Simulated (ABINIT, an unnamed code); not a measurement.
# A GW run on KCdF3 (Pm-3m) in ABINIT, with inputs changed, part 2 of 2

A base run on KCdF3 (Pm-3m), then changed inputs.

ABINIT 10.8.3; LDA and many-body steps on it, plane waves. Known limits of the many-body steps: not at the basis limit; d shell near the gap, gap tends to lie low; no spin-orbit coupling; coarse k mesh.

So far. Step 2 (Screening, 2×2×2 mesh, 80 bands, screening to 114.3 eV): Local fields lower ε∞ by 5 %. On a Γ-centred mesh this coarse the value itself is usually too large, while a short band sum pulls it down. Step 3 (Base): The gap on the mesh goes from 2.83 eV to 6.32 eV, a correction of +3.49 eV.

## Step 5: Contour deformation on a plasmon-pole file

Level of this step: G0W0 on LDA, plane waves, norm-conserving pseudopotentials (ABINIT).

run.abi reads:

```
acell 3*1.0 Angstrom
rprim 
  4.382089020000 0.000000000000 0.000000000000
  0.000000000000 4.382089020000 0.000000000000
  0.000000000000 0.000000000000 4.382089020000
ntypat 3
znucl 19 48 9
natom 5
typat 1 2 3 3 3
xred 
  0.000000000000 0.000000000000 0.000000000000
  0.500000000000 0.500000000000 0.500000000000
  0.000000000000 0.500000000000 0.500000000000
  0.500000000000 0.000000000000 0.500000000000
  0.500000000000 0.500000000000 0.000000000000
pp_dirpath "pseudos"
pseudos "K.upf, Cd.upf, F.upf"
ecut 47
ngkpt 2 2 2
nshiftk 1
shiftk 0 0 0
kptopt 1
chksymbreak 0
istwfk *1
occopt 1
irdwfk 1
optdriver 4
nband 80
gwcalctyp 2
ecutsigx 47
symsigma 1
nkptgw 2
kptgw 
  0.5000000000 0.5000000000 0.5000000000
  0.0000000000 0.0000000000 0.0000000000
bdgw 
  24 28
  23 28
ecuteps 4.2
irdscr 1
indata_prefix "in"
outdata_prefix "out"
tmpdata_prefix "tmp"
```

Run with:

```
> OMP_NUM_THREADS=1 mpirun -n 4 abinit run.abi > log
```

Output:

```text
.Version 10.8.3 of ABINIT. v10.8.2 released Aug 2026.

 Symmetries : space group Pm -3 m (#221); Bravais cP (primitive cubic)
================================================================================
 Values of the parameters that define the memory need of the present run
     intxc =       0    ionmov =       0      iscf =       7    lmnmax =       6
     lnmax =       6     mgfft =      54  mpssoang =       3    mqgrid =    3001
     natom =       5  nloc_mem =       1    nspden =       1   nspinor =       1
    nsppol =       1      nsym =      48    n1xccc =    2501    ntypat =       3
    occopt =       1   xclevel =       1
-    mband =          80        mffmem =           1         mkmem =           1
       mpw =        8778          nfft =      157464          nkpt =           4
================================================================================
  Rough estimation (10% accuracy) of disk space for files :
================================================================================

--------------------------------------------------------------------------------
------------- Echo of variables that govern the present computation ------------
--------------------------------------------------------------------------------
 -outvars: echo values of preprocessed input variables --------
            acell      1.8897261259E+00  1.8897261259E+00  1.8897261259E+00 Bohr

             bdgw          24      28      23      28
      chksymbreak           0
             ecut      4.70000000E+01 Hartree
          ecuteps      4.20000000E+00 Hartree
         ecutsigx      4.70000000E+01 Hartree
          ecutwfn      4.70000000E+01 Hartree
-          fftalg         312
        gwcalctyp           2
           irdscr           1
[...]
setmesh: FFT mesh size selected  =    54x   54x   54
          total number of points  =       157464

 Number of electrons calculated from density =   50.0000; Expected =   50.0000
 average of density, n =  0.088050
 r_s =    1.3944
 omega_plasma =   28.6234 [eV]

 === KS Band Gaps ===
  >>>> For spin  1
   Minimum direct gap =   4.6176 [eV], located at k-point      :   0.0000  0.0000  0.0000
   Fundamental gap    =   2.8288 [eV], Top of valence bands at :   0.5000  0.5000  0.5000
                                       Bottom of conduction at :   0.0000  0.0000  0.0000
 SIGMA fundamental parameters:
 CONTOUR DEFORMATION
 number of plane-waves for SigmaX                 8733
 number of plane-waves for SigmaC and W            251
 number of plane-waves for wavefunctions          8733
 number of bands                                    80
 number of independent spin polarizations            1
 number of spinorial components                      1
 number of k-points in IBZ                           4
 number of q-points in IBZ                           4
 number of symmetry operations                      48
 number of k-points in BZ                            8
 number of q-points in BZ                            8
 number of frequencies for dSigma/dE                 9
 frequency step for dSigma/dE [eV]                0.25
 number of omega for Sigma on real axis              0
 max omega for Sigma on real axis  [eV]           0.00
 zcut for avoiding poles [eV]                     0.10

 EPSILON^-1 parameters (SCR file):
 dimension of the eps^-1 matrix on file            251
 dimension of the eps^-1 matrix used               251
 number of plane-waves for wavefunctions          8733
 number of bands                                    80
 number of q-points in IBZ                           4
 number of frequencies                               2
 number of real frequencies                          1
 number of imag frequencies                          1

 matrix elements of self-energy operator (all in [eV])

 Perturbative Calculation

--- !ERROR
message: |
    Fatal error

--- !ERROR
message: |
    Fatal error

--- from the log ---
Fatal error
```

The run stopped with an error.

The fault put into this input: contour deformation on a plasmon-pole file.

## Step 6: The runs together

| run | mesh | bands | screening cutoff (eV) | DFT gap (eV) | gap on the mesh (eV) | direct (eV) | ε∞ used |
| --- | --- | --- | --- | --- | --- | --- | --- |
| base | 2×2×2 | 80 | 114.3 | 2.829 | 6.316 | 8.328 | 2.30 |
| exchange cutoff | 2×2×2 | 80 | 114.3 | 2.829 | 6.318 | 8.328 | 2.30 |

## Step 7: What came out

```yaml
base: 6.316 eV
exchange_cutoff: 6.318 eV
known_limits: not at the basis limit; d shell near the gap, gap tends to lie low; no spin-orbit coupling; coarse k mesh
```

What this shows: Exchange cutoff: +0.002 eV against base (keys changed: ecutsigx). Bands and cutoff are finite, so the gap is not at the basis limit. The miss can reach some tenths of an eV and take either sign; the mesh is an error of its own. In the G0W0 runs levels were corrected at 2 k points alone, so a gap called «on the mesh» is the least over those, and an edge elsewhere would be missed. The 2×2×2 mesh is coarse for this cell, which bears on the long-range parts of exchange and screening. This is the ideal cubic cell; many perovskites, halides above all, are cubic only on average, and local tilts or off-centring can widen the gap. A d shell, filled or nearly so, lies near the gap. One-shot GW converges very slowly in bands there, not always from below, and on a semilocal start the gap tends to come out low; starts rich in exact exchange can overshoot instead. The many-body steps are scalar-relativistic: spin-orbit coupling is not in them.

[Paths, hosts, dates, memory and timing lines, banners, echoed tables and standing remarks are left out of the program output.]

[Logs are printed without paths, hosts, clocks, repeated set-up lines and the standing remarks that a program may print on its own settings, such as how far it seeks lower states.]

[Runs of the session that timed out or met a known fault of the program may be left out.]

[Hosts, paths, dates, database ids (printed as entryN), source tags and the programs' standing remarks are cut or masked in the printed files.]

[G0W0 gaps are taken among the corrected bands and points alone; a level outside them can change the order at an edge.]

[Where the unnamed code stands beside ABINIT at settings called matched, ABINIT's density can come from a denser mesh and the files from another edition; pairs whose starting gaps differed by over 0.03 eV were left out, so agreement reads better than it is.]
